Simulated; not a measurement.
**Charge state +1 of Bi_Si in SiO2 (P3_121)**

How does the lattice of SiO2 (P3_121) respond to Bi_Si at charge +1, and which states lie at the filling edge? The model is a cell of 72 host atoms with 1 Si taken out and 1 Bi put in.

Calculated with an electronic-structure code; plane-wave PAW DFT, r2SCAN; relaxation and single points of a defect supercell at fixed charge in a uniform background.

## (1) Starting point

The cell holds 72 atoms: 23 Si, 48 O and 1 Bi. Its edges and angles: a = 9.842 Å, b = 9.842 Å, c = 10.833 Å, α = 90.0°, β = 90.0°, γ = 120.0°. It derives from SiO2 (space group P3_121). Nearest the centre at fractional (0.266, 0.266, 0.500): Bi10 at 0.00 Å, O9 at 1.61 Å, O14 at 1.61 Å, O16 at 1.62 Å, O4 at 1.62 Å, Si30 at 3.06 Å, Si38 at 3.06 Å, Si12 at 3.06 Å. The cell carries charge +1.

As a file:

```xyz
72
Lattice="9.8422 0.0000 0.0000 -4.9211 8.5236 0.0000 0.0000 0.0000 10.8331" Properties=species:S:1:pos:R:3 pbc="T T T"
Si    1.3066    2.2631    0.0000
Si   -1.1539    1.9987    3.6110
Si    2.3079    0.0000    1.8055
O     0.3072    1.7610    4.2497
O     0.7818    3.6474    0.6387
O    -1.0891    3.1152    2.4442
O     1.3715    1.1466    1.1668
O     3.2424    0.6144    2.9723
O     2.7678    2.5008    4.7778
Bi    1.3066    2.2631    5.4165
Si   -1.1539    1.9987    9.0276
Si    2.3079    0.0000    7.2220
O     0.3072    1.7610    9.6663
O     0.7818    3.6474    6.0552
O    -1.0891    3.1152    7.8608
O     1.3715    1.1466    6.5833
O     3.2424    0.6144    8.3889
O     2.7678    2.5008   10.1944
Si   -1.1539    6.5249    0.0000
Si   -3.6145    6.2605    3.6110
Si   -0.1527    4.2618    1.8055
O    -2.1533    6.0228    4.2497
O    -1.6787    7.9092    0.6387
O    -3.5496    7.3770    2.4442
O    -1.0891    5.4084    1.1668
O     0.7818    4.8762    2.9723
O     0.3072    6.7626    4.7778
Si   -1.1539    6.5249    5.4165
Si   -3.6145    6.2605    9.0276
Si   -0.1527    4.2618    7.2220
O    -2.1533    6.0228    9.6663
O    -1.6787    7.9092    6.0552
O    -3.5496    7.3770    7.8608
O    -1.0891    5.4084    6.5833
O     0.7818    4.8762    8.3889
O     0.3072    6.7626   10.1944
Si    6.2277    2.2631    0.0000
Si    3.7672    1.9987    3.6110
Si    7.2290    0.0000    1.8055
O     5.2283    1.7610    4.2497
O     5.7029    3.6474    0.6387
O     3.8320    3.1152    2.4442
O     6.2926    1.1466    1.1668
O     8.1635    0.6144    2.9723
O     7.6889    2.5008    4.7778
Si    6.2277    2.2631    5.4165
Si    3.7672    1.9987    9.0276
Si    7.2290    0.0000    7.2220
O     5.2283    1.7610    9.6663
O     5.7029    3.6474    6.0552
O     3.8320    3.1152    7.8608
O     6.2926    1.1466    6.5833
O     8.1635    0.6144    8.3889
O     7.6889    2.5008   10.1944
Si    3.7672    6.5249    0.0000
Si    1.3066    6.2605    3.6110
Si    4.7684    4.2618    1.8055
O     2.7678    6.0228    4.2497
O     3.2424    7.9092    0.6387
O     1.3715    7.3770    2.4442
O     3.8320    5.4084    1.1668
O     5.7029    4.8762    2.9723
O     5.2283    6.7626    4.7778
Si    3.7672    6.5249    5.4165
Si    1.3066    6.2605    9.0276
Si    4.7684    4.2618    7.2220
O     2.7678    6.0228    9.6663
O     3.2424    7.9092    6.0552
O     1.3715    7.3770    7.8608
O     3.8320    5.4084    6.5833
O     5.7029    4.8762    8.3889
O     5.2283    6.7626   10.1944
```

The host's dielectric constants go in as inputs: (2.49, 2.49, 2.52) for the electrons alone, (4.64, 4.64, 4.86) with the ions, computed on the host (DFPT, PBEsol, on the r2SCAN cell), and a cell off the functional's own equilibrium shifts the ionic part.

The cell's shortest repeat is 9.8 Å.

Spin is on, and the cell's moment is fixed at 2 μB.

## (2) Relaxation, r2SCAN

Random displacements of about 0.05 Å break the site symmetry at the start, so that the relaxation can reach a distorted minimum if there is one. Forces are taken at one point at (¼, ¼, ¼). The cell holds 1 electron fewer than the neutral one, with a uniform background that keeps it neutral on the whole. The moment is locked at 2 μB to get this spin state; other moments, where tried, are runs of their own.

File qp1_M2.relax/input.yaml:

```yaml
crystal:
  lattice:
    - [4.92110207, 0.0, 0.0]
    - [-2.46055103, 4.2617994, 0.0]
    - [0.0, 0.0, 5.41653476]
  atoms:
    - { symbol: Si, position: [0.53102872, 0.53102872, 0.0] }
    - { symbol: Si, position: [0.0, 0.46897128, 0.66666667] }
    - { symbol: Si, position: [0.46897128, 0.0, 0.33333333] }
    - { symbol: O, position: [0.26903805, 0.413213, 0.78458424] }
    - { symbol: O, position: [0.586787, 0.85582505, 0.11791757] }
    - { symbol: O, position: [0.14417495, 0.73096195, 0.4512509] }
    - { symbol: O, position: [0.413213, 0.26903805, 0.21541576] }
    - { symbol: O, position: [0.73096195, 0.14417495, 0.5487491] }
    - { symbol: O, position: [0.85582505, 0.586787, 0.88208243] }
  supercell: [2, 2, 2]
  defects: [{ substitution: { at: 9, symbol: Bi } }]
total_charge: 1
basis:
  ecutwfc: 500
  xc_grid: 2
hamiltonian:
  xc: r2scan
  pseudopotentials: { kind: paw, paw: { folder: soft_1 } }
kpoints:
  mp_grid: { grid: [1, 1, 1], shift: [0.25, 0.25, 0.25] }
magnetization:
  spin_polarized: true
  initial_magnetization: 2
  spin_locking: { lock_magnetization: hard }
scf:
  occupations: { method: fixed }
  max_iter: 60
output:
  forces: true
  charged_corrections: { epsilon: [2.49, 2.49, 2.52], static_epsilon: [4.64, 4.64, 4.86] }
relax:
  f_tol: 0.02
  max_steps: 80
  random_displacement: { amplitude: 0.05, seed: 4518 }
checkpoint:
  write: "../qp1_M2.relax.run"
  compress: false
  write_wavefunctions: true
  write_every: 100000
```

On the command line:

```bash
> dft run input.yaml --threads 4 --pin off --max-ram 15073MiB --backend cpu --events-out ev --progress --plain --runs-dir out
```

Numbers of over 12 decimals in the logs are rounded to 6 here.

The log of the run:

```text
[... repeated set-up lines and file paths are left out, and long positions are rounded to six places ...]
Warning: This run holds its total moment fixed (magnetization.spin_locking.lock_magnetization: hard) and mixes its density by anderson or broyden (scf.mixing.algorithm, typed or taken by auto). [...]
Engine: dft, aarch64-unknown-linux-gnu
Pseudopotentials: kind: paw
Pseudopotential: Si, paw, valence charge 4, recommended cutoff 500 eV (meta_gga), soft_1/Si.paw
Pseudopotential: O, paw, valence charge 6, recommended cutoff 500 eV (meta_gga), soft_1/O.paw
Pseudopotential: Bi, paw, valence charge 15, recommended cutoff 500 eV (meta_gga), soft_1/Bi.paw
Functional definition: r2SCAN
  parameter k0 = 0.174
  parameter k1 = 0.065
  parameter a1 = 4.9479
  exchange = r2scan_x(k0 = k0, k1 = k1, a1 = a1)
  correlation = r2scan_c
Crystal: 72 atoms, lattice volume = 908.797 Å³
Basis set: ecut = 500 eV, 23025 PW (Γ), exchange–correlation on 144×144×160 points (8 copies of the dense FFT grid, shifted against one another)
Bands: 270, of which v1, the nominal top of the filled ones, is band 197 counted from 1 (196 counted from 0)
Symmetry: 1 space group operations
k-points: 1
Non-local potential: Si, projectors of the file, l = 0: 2, l = 1: 2, l = 2: 1
Non-local potential: O, projectors of the file, l = 0: 2, l = 1: 2, l = 2: 1
Non-local potential: Bi, projectors of the file, l = 0: 2, l = 1: 2, l = 2: 2, l = 3: 1
PAW form: soft (Blöchl's): semilocal exchange-correlation on the pseudo side does not see the compensation charge
PAW frozen core: Si, regenerated for the run's functional (the file was generated under x = pbe(κ = 0.804, μ = 0.219515), c = pbe(β = 0.066725))
PAW frozen core: O, regenerated for the run's functional (the file was generated under x = pbe(κ = 0.804, μ = 0.219515), c = pbe(β = 0.066725))
PAW frozen core: Bi, regenerated for the run's functional (the file was generated under x = pbe(κ = 0.804, μ = 0.219515), c = pbe(β = 0.066725))
PAW one-centre angular grid: Si, 302 points (default); XC on 160 Gauss nodes
PAW one-centre angular grid: O, 302 points (default); XC on 160 Gauss nodes
PAW one-centre angular grid: Bi, 590 points (default); XC on 160 Gauss nodes
Initial density: superposition of atomic densities (chi_scale 0.1, normalization cell, long waves kept (reshape's long-wave potential 0.34 eV rms))
Starting moments: Σ|m| = 2 μB on 72 of 72 sites
Initial wavefunctions: pseudopotential atomic-orbital guess
Functional: x = r2scan, c = r2scan; τ floored in thin density (d = 2e-4 eV/Å³)
SCF iter   1: F=—  HF=-54504.731428 eV  |F-HF|=—  |Δ(HF+E_count)|=         —  Δρ=6.90e-2 (↑6.90e-2 ↓6.86e-2)  dr2=1.59e2  dr2_τ=4.50e0  dr2_m=3.96e-1  M=2.000 μB ∫|m|=2.044 μB  β_m=1.20  ethr=3.10e-3  ⟨swp⟩=5.0  Hψ=2164  notcnv=0  defer=138
preconditioner: auto → Resta (q_TF=auto, 2.374 Å⁻¹)  ε∞=2.9  [insulator: Δε(μ)=0.092 eV  Ē_g=15.228 eV  n_scr=212 (ndim 8)  ℏωp=20.9 eV  f_vac=0.005  ε∞_Penn≈2.9]
spin=Collinear: Resta preconditioning applied to the charge; magnetization (m = ρ↑ − ρ↓) channel mixes plain (no charge-response kernel on spin).
SCF iter   2: F=—  HF=-54472.835818 eV  |F-HF|=—  |Δ(HF+E_count)|=    3.19e1  Δρ=3.57e-2 (↑3.40e-2 ↓3.57e-2)  dr2=4.28e1  dr2_τ=4.83e-1  dr2_m=3.88e-1  M=2.000 μB ∫|m|=2.273 μB  β_m=1.20  ethr=3.10e-3  ⟨swp⟩=3.0  Hψ=964  notcnv=0  defer=141  κ⁻¹=1.0e0(r=1)
SCF iter   3: F=—  HF=-54468.238667 eV  |F-HF|=—  |Δ(HF+E_count)|=    4.60e0  Δρ=1.82e-2 (↑1.76e-2 ↓1.82e-2)  dr2=6.22e0  dr2_τ=1.28e-1  dr2_m=3.13e-1  M=2.000 μB ∫|m|=2.247 μB  β_m=1.20  ethr=3.10e-3  ⟨swp⟩=3.0  Hψ=892  notcnv=0  defer=142  κ⁻¹=1.4e-1(r=2)
SCF iter   4: F=—  HF=-54469.057310 eV  |F-HF|=—  |Δ(HF+E_count)|=   8.19e-1  Δρ=1.44e-2 (↑1.19e-2 ↓1.44e-2)  dr2=3.19e0  dr2_τ=6.94e-2  dr2_m=1.38e-1  M=2.000 μB ∫|m|=2.179 μB  β_m=1.20  ethr=1.58e-3  ⟨swp⟩=2.5  Hψ=806  notcnv=0  defer=141  κ⁻¹=3.5e-2(r=3)
SCF iter   5: F=—  HF=-54469.095109 eV  |F-HF|=—  |Δ(HF+E_count)|=   3.78e-2  Δρ=9.10e-3 (↑9.10e-3 ↓9.09e-3)  dr2=1.47e0  dr2_τ=3.09e-2  dr2_m=7.54e-3  M=2.000 μB ∫|m|=2.093 μB  β_m=1.20  ethr=8.09e-4  ⟨swp⟩=2.0  Hψ=558  notcnv=0  defer=142  κ⁻¹=8.0e-3(r=4)
SCF iter   6: F=—  HF=-54469.425182 eV  |F-HF|=—  |Δ(HF+E_count)|=   3.30e-1  Δρ=1.18e-2 (↑3.19e-3 ↓1.18e-2)  dr2=1.85e0  dr2_τ=3.54e-2  dr2_m=2.74e-1  M=2.000 μB ∫|m|=2.158 μB  β_m=1.20  ethr=3.74e-4  ⟨swp⟩=3.5  Hψ=758  notcnv=0  defer=142  κ⁻¹=3.9e-3(r=5)
SCF iter   7: F=—  HF=-54469.364500 eV  |F-HF|=—  |Δ(HF+E_count)|=   6.07e-2  Δρ=6.93e-3 (↑2.68e-3 ↓6.93e-3)  dr2=7.67e-1  dr2_τ=1.23e-2  dr2_m=7.61e-2  M=2.000 μB ∫|m|=2.122 μB  β_m=1.20  ethr=3.74e-4  ⟨swp⟩=1.5  Hψ=557  notcnv=0  defer=142  κ⁻¹=1.1e-3(r=6)
SCF iter   8: F=—  HF=-54469.369929 eV  |F-HF|=—  |Δ(HF+E_count)|=   5.43e-3  Δρ=5.06e-3 (↑1.13e-3 ↓5.06e-3)  dr2=3.65e-1  dr2_τ=6.15e-3  dr2_m=5.77e-2  M=2.000 μB ∫|m|=2.102 μB  β_m=1.20  ethr=1.95e-4  ⟨swp⟩=2.5  Hψ=558  notcnv=0  defer=142  κ⁻¹=6.2e-4(r=7)
SCF iter   9: F=—  HF=-54469.372778 eV  |F-HF|=—  |Δ(HF+E_count)|=   2.85e-3  Δρ=3.34e-3 (↑7.36e-4 ↓3.34e-3)  dr2=1.69e-1  dr2_τ=2.47e-3  dr2_m=2.10e-2  M=2.000 μB ∫|m|=2.091 μB  β_m=1.20  ethr=9.25e-5  ⟨swp⟩=2.0  Hψ=409  notcnv=0  defer=142  κ⁻¹=2.8e-4(r=8)
SCF iter  10: F=—  HF=-54469.371606 eV  |F-HF|=—  |Δ(HF+E_count)|=   1.17e-3  Δρ=2.63e-3 (↑6.97e-4 ↓2.63e-3)  dr2=1.01e-1  dr2_τ=1.63e-3  dr2_m=1.33e-2  M=2.000 μB ∫|m|=2.088 μB  β_m=1.20  ethr=4.29e-5  ⟨swp⟩=1.0  Hψ=479  notcnv=0  defer=142  κ⁻¹=4.8e-4(r=8)
SCF iter  11: F=—  HF=-54469.373825 eV  |F-HF|=—  |Δ(HF+E_count)|=   2.22e-3  Δρ=1.54e-3 (↑4.98e-4 ↓1.54e-3)  dr2=3.62e-2  dr2_τ=5.57e-4  dr2_m=4.72e-3  M=2.000 μB ∫|m|=2.084 μB  β_m=1.20  ethr=2.57e-5  ⟨swp⟩=2.0  Hψ=409  notcnv=0  defer=142  κ⁻¹=5.0e-4(r=8)
SCF iter  12: F=—  HF=-54469.374916 eV  |F-HF|=—  |Δ(HF+E_count)|=   1.09e-3  Δρ=5.09e-4 (↑3.75e-4 ↓5.09e-4)  dr2=4.52e-3  dr2_τ=1.01e-4  dr2_m=3.50e-4  M=2.000 μB ∫|m|=2.083 μB  β_m=1.20  ethr=9.18e-6  ⟨swp⟩=2.0  Hψ=409  notcnv=0  defer=142  κ⁻¹=3.5e-4(r=8)
SCF iter  13: F=—  HF=-54469.377628 eV  |F-HF|=—  |Δ(HF+E_count)|=   2.71e-3  Δρ=7.21e-4 (↑1.96e-4 ↓7.21e-4)  dr2=7.05e-3  dr2_τ=1.12e-4  dr2_m=1.05e-3  M=2.000 μB ∫|m|=2.084 μB  β_m=1.20  ethr=1.15e-6  ⟨swp⟩=2.0  Hψ=754  notcnv=0  defer=142  κ⁻¹=6.4e-5(r=8)
SCF iter  14: F=—  HF=-54469.377819 eV  |F-HF|=—  |Δ(HF+E_count)|=   1.91e-4  Δρ=9.44e-4 (↑1.60e-4 ↓9.44e-4)  dr2=1.23e-2  dr2_τ=1.80e-4  dr2_m=1.88e-3  M=2.000 μB ∫|m|=2.085 μB  β_m=1.20  ethr=1.15e-6  ⟨swp⟩=1.5  Hψ=405  notcnv=0  defer=142  κ⁻¹=1.2e-4(r=8)
[...]
relax step  10: F+E_penalty+E_count = -54490.78306144 eV  Δ(F+E_penalty+E_count) = +2.644e-3 eV  max|allowed force component| = 2.947e-1 eV/Å  Δτ_max = 0.0743 Å  (16 SCF iters, dr2 threshold 9.26e-7 eV, rejected (line search))
relax step  11: F+E_penalty+E_count = -54490.79017083 eV  Δ(F+E_penalty+E_count) = -4.465e-3 eV  max|allowed force component| = 3.609e-2 eV/Å  Δτ_max = 0.0365 Å  (17 SCF iters, accepted)
relax step  12: F+E_penalty+E_count = -54490.79053866 eV  Δ(F+E_penalty+E_count) = -3.678e-4 eV  max|allowed force component| = 4.763e-2 eV/Å  Δτ_max = 0.0287 Å  (16 SCF iters, accepted)
relax step  13: F+E_penalty+E_count = -54490.79170125 eV  Δ(F+E_penalty+E_count) = -1.163e-3 eV  max|allowed force component| = 1.941e-2 eV/Å  Δτ_max = 0.0156 Å  (13 SCF iters, dr2 threshold 4.46e-7 eV, accepted)
iter 1 solved again at ethr=1.67e-11 eV; its pass at ethr=3.10e-3 eV (dr2=6.59e-8 eV) is discarded
SCF iter   1: F=—  HF=-54490.791701 eV  |F-HF|=—  |Δ(HF+E_count)|=         —  Δρ=1.73e-6 (↑1.61e-6 ↓1.73e-6)  dr2=6.56e-8  dr2_τ=1.36e-9  dr2_m=1.44e-9  M=2.000 μB ∫|m|=2.272 μB  β_m=1.20  ethr=1.67e-11  ⟨swp⟩=1.0  Hψ=1228  notcnv=0  defer=134
SCF iter   2: F=—  HF=-54490.791701 eV  |F-HF|=—  |Δ(HF+E_count)|=   2.49e-8  Δρ=1.81e-6 (↑1.18e-6 ↓1.81e-6)  dr2=5.93e-8  dr2_τ=1.16e-9  dr2_m=4.99e-9  M=2.000 μB ∫|m|=2.272 μB  β_m=1.20  ethr=1.66e-11  ⟨swp⟩=3.0  Hψ=1195  notcnv=0  κ⁻¹=1.0e0(r=1)
SCF iter   3: F=-54490.791701 eV  HF=-54490.791701 eV  |F-HF|=2.69e-8  |Δ(HF+E_count)|=   7.86e-9  Δρ=1.11e-6 (↑1.02e-6 ↓1.11e-6)  dr2=2.72e-8  dr2_τ=5.57e-10  dr2_m=6.08e-10  M=2.000 μB ∫|m|=2.272 μB  ethr=1.50e-11  ⟨swp⟩=3.0  Hψ=1091  notcnv=0
SCF 14 converged in 3 iterations: F = -54490.791701 eV  dr2 = 2.72e-8
relax step  14: F+E_penalty+E_count = -54490.79170126 eV  Δ(F+E_penalty+E_count) = -1.241e-8 eV  max|allowed force component| = 1.940e-2 eV/Å  Δτ_max = 0.0000 Å  (3 SCF iters, accepted)
NSCF: frozen V_eff on 1 k-points
the band table was solved once a step of the walk had ended and its energy, with any forces and stress, was formed, with the checks that follow a solve (2875 applications of the Hamiltonian). They found nothing against the state; [...]
iter 1 solved again at ethr=6.95e-12 eV; its pass at ethr=3.10e-3 eV (dr2=2.74e-8 eV) is discarded
SCF iter   1: F=—  HF=-54490.791701 eV  |F-HF|=—  |Δ(HF+E_count)|=         —  Δρ=1.11e-6 (↑1.02e-6 ↓1.11e-6)  dr2=2.72e-8  dr2_τ=5.58e-10  dr2_m=6.07e-10  M=2.000 μB ∫|m|=2.272 μB  β_m=1.20  ethr=6.95e-12  ⟨swp⟩=1.0  Hψ=1502  notcnv=0
SCF iter   2: F=-54490.791701 eV  HF=-54490.791701 eV  |F-HF|=1.65e-8  |Δ(HF+E_count)|=   1.22e-8  Δρ=7.77e-7 (↑7.67e-7 ↓7.77e-7)  dr2=1.66e-8  dr2_τ=2.75e-10  dr2_m=1.33e-11  M=2.000 μB ∫|m|=2.272 μB  ethr=6.90e-12  ⟨swp⟩=2.5  Hψ=1087  notcnv=0
SCF 15 converged in 2 iterations: F = -54490.791701 eV  dr2 = 1.66e-8
NSCF: frozen V_eff on 1 k-points
the band table was solved once a step of the walk had ended and its energy, with any forces and stress, was formed, with the checks that follow a solve (1880 applications of the Hamiltonian). They found nothing against the state; [...]
SCF converged after 2 iterations
Stability not checked: this state was not tested for a lower state beside it, because the mixer in use, unlike msr1, does not test its closes by its own steps (another_mixer; see scf.mixing.algorithm and scf.lower_state_search)
Magnetization: 2.0000 μB (198.0000 up, 196.0000 down)
Absolute magnetization: 2.2672 μB (∫|ρ↑−ρ↓|, with the PAW one-centre terms)
Spin contamination: 0.0081 ħ² per cell (⟨S²⟩ above its minimum at these occupations)
Per-site moments (μB) at R_I (Å): [(-0.00026731, 0.665204), (-0.00104014, 0.659583), (-0.000216378, 0.663310), [... 69 left out ...]
Free energy (F): -54490.791701 eV
Harris-Foulkes:  -54490.791701 eV  (|F-HF|=1.65e-8)
Internal energy: -54490.791701 eV  (E = F + TS)
E sigma→0 (E₀):  -54490.791701 eV
Fermi energy:    2.920331 (↑ 3.452611, ↓ 2.369120) eV
--- Per-component energies (eV) ---
  E_band       = -2000.421784
  E_kinetic    = 9584.524869
  E_local      = -24588.918995  (includes V_loc(G=0)·N_el)
  E_nonlocal   = 3379.975039
  E_hartree    = 9044.145614
  E_xc         = -4797.025868
  E_vxc        = -6295.059327  (∫ρ·V_xc dr)
  E_paw        = -30569.021384  (= ΣΔE_a)
  E_vpaw       = -2563.979376  (= ΣTr[D̂ρ^β])
  E_aug_tail   = 0.013673  (compensation charges beyond the density's cutoff)
  E_vtau       = 394.731168  (kinetic-family band-sum trace: ∫τ·v_τ [+ j·A + Jᵃ·Aᵃ] dr)
  E_ewald      = -16542.068877
  E_core_change = -2.415774  (= ΣΔE_core)
  E_smearing   = -0.000000  (= −TS)
  E_closure    = 0.000000  (closes the sum)
  E_deformation_potential = 12.139965  (in the stress; not in F)
  Σ components = -54490.791701   (vs F -54490.791701, Δ=0.00e0)
--- Forces (eV/Å), atoms counted from 1 ---
  atom   1  Si    -0.00600814    -0.00412590    -0.01190820
  atom   2  Si    -0.00082099     0.00842413     0.00403566
  [... 1 atom left out ...]
  atom   4  O      0.00083554     0.00539225    -0.00251833
  [... 4 atoms left out ...]
  atom   9  O      0.00030787     0.00225176    -0.00329991
  atom  10  Bi    -0.01379462    -0.00698306     0.01126707
  [... 1 atom left out ...]
  atom  12  Si     0.00259929     0.01394026     0.00327757
  [... 1 atom left out ...]
  atom  14  O      0.00116000    -0.00459974    -0.00264325
  [... 1 atom left out ...]
  atom  16  O      0.00054610     0.00296536    -0.01029270
  [... 13 atoms left out ...]
  atom  30  Si    -0.00641547     0.00169505     0.00801113
  [... 1 atom left out ...]
  atom  32  O      0.00129089    -0.01643192    -0.00412507
  [... 5 atoms left out ...]
  atom  38  Si     0.00465634     0.00010384     0.00236618
  [... 34 atoms left out ...]
  max |Σ_I F_I| component: 1.60e-3 eV/Å
--- Charged-cell corrections in eV (Makov–Payne, q = +1.000 e, ε = [4.640, 4.640, 4.860]) ---
  F (periodic)     = -54490.791701  (uncorrected; the corrections below are reported, never added to it)
  E_corr1          = +0.447975  (monopole, q²α_M/2ε̄L, of the cell on which ε is isotropic)
  F Makov-Payne    = -54490.343727  (F + E_corr1; no measured alignment; for a localised charge, not one spread in a band: unchecked)
  no potential alignment in this run, which stands beside a crystal: run the host's input off dft write-host-input, and read the two finished runs by dft place-levels (neither reads a slab, a wire or a sheet, whose cell leaves a vacuum)
--- Band table (eV) ---
  k-point 0 ↑: bands = ["-19.7588", "-19.7268", "-19.4999", "-19.3014", [... 262 left out ...] "15.1460", "15.1605", "15.2956", "15.3244"]
  k-point 0 ↓: bands = ["-19.6456", "-19.5923", "-19.3719", "-19.1861", [... 262 left out ...] "15.1668", "15.1817", "15.3108", "15.3410"]
--- Relaxed structure (14 steps of the walk, 13 accepted, 0 SCFs on fresh bases) ---
  F+E_penalty+E_count = -54490.79170126 eV   max|allowed force component| = 1.940e-2 eV/Å
  atoms:
    - { symbol: Si, position: [0.274143, 0.273231, -4.434253096316516e-5] }
    - { symbol: Si, position: [-0.012602, 0.216346, 0.317640] }
    [... 1 atom left out ...]
    - { symbol: O, position: [0.114287, 0.162394, 0.351769] }
    [... 4 atoms left out ...]
    - { symbol: O, position: [0.484982, 0.297518, 0.453300] }
    - { symbol: Bi, position: [0.281442, 0.296790, 0.488693] }
    [... 1 atom left out ...]
    - { symbol: Si, position: [0.229773, 0.002779, 0.673645] }
    [... 1 atom left out ...]
    - { symbol: O, position: [0.347690, 0.508565, 0.585089] }
    [... 1 atom left out ...]
    - { symbol: O, position: [0.196546, 0.141350, 0.633240] }
    [... 13 atoms left out ...]
    - { symbol: Si, position: [0.232710, 0.528496, 0.682744] }
    [... 1 atom left out ...]
    - { symbol: O, position: [0.289524, 0.943735, 0.556271] }
    [... 5 atoms left out ...]
    - { symbol: Si, position: [0.521995, 0.227869, 0.330100] }
    [... 34 atoms left out ...]
```

Run time: 15 min. Hardware: 4 threads of Arm Neoverse V2, shared host; peak memory 3.7 GiB.

The steps of the relaxation:

```tsv
step	energy less that of the first step (eV)	largest force component (eV/Å)
1	0.0000	25.6199
2	-14.4572	8.7587
3	-19.8229	2.5459
4	-21.0134	1.0342
5	-21.3382	0.3409
6	-21.3517	0.3240
7	-21.3896	0.1535
8	-21.4002	0.2177
9	-21.4076	0.0814
10	-21.4049	0.2947
11	-21.4120	0.0361
12	-21.4124	0.0476
13	-21.4136	0.0194
14	-21.4136	0.0194
```

Relaxation step 10 was tried and not accepted.

The atoms that moved most (Å, from the sites as typed, ahead of the random displacement, the mean shift of all atoms taken out):

```tsv
atom	dx	dy	dz	length
O14	0.136	0.692	0.284	0.761
O4	0.017	-0.372	-0.438	0.575
O9	0.540	0.040	0.134	0.558
O35	-0.310	0.160	0.310	0.467
O40	0.306	-0.057	-0.169	0.354
Si30	-0.159	0.248	0.175	0.342
O16	-0.134	0.063	0.277	0.314
Bi10	0.002	0.271	-0.122	0.297
```

The largest force component ends at 0.0194 eV/Å, within the tolerance of 0.02 eV/Å. The energy fell by 21.41 eV, counted from the randomly displaced start.

Neighbours of Bi10 at the end:

```tsv
atom	distance (Å)
O9	2.036
O16	2.052
O4	2.117
O14	2.122
Si2	3.185
O26	3.203
Si38	3.259
O45	3.281
Si30	3.308
```

(Continued in part 2 of 2.)

[Logs are printed without paths, hosts, clocks, repeated set-up lines and the standing remarks that a program may print on its own settings, such as how far it seeks lower states.]

[Hosts, paths, dates, database ids (printed as entryN), source tags and the programs' standing remarks are cut or masked in the printed files.]

[A defect's name tells the site on which it was built; relaxed atoms can leave that site.]

[For some hosts the program warned that the k-mesh of the response run may be too coarse for force constants and the static dielectric constant; such warnings are not shown here.]
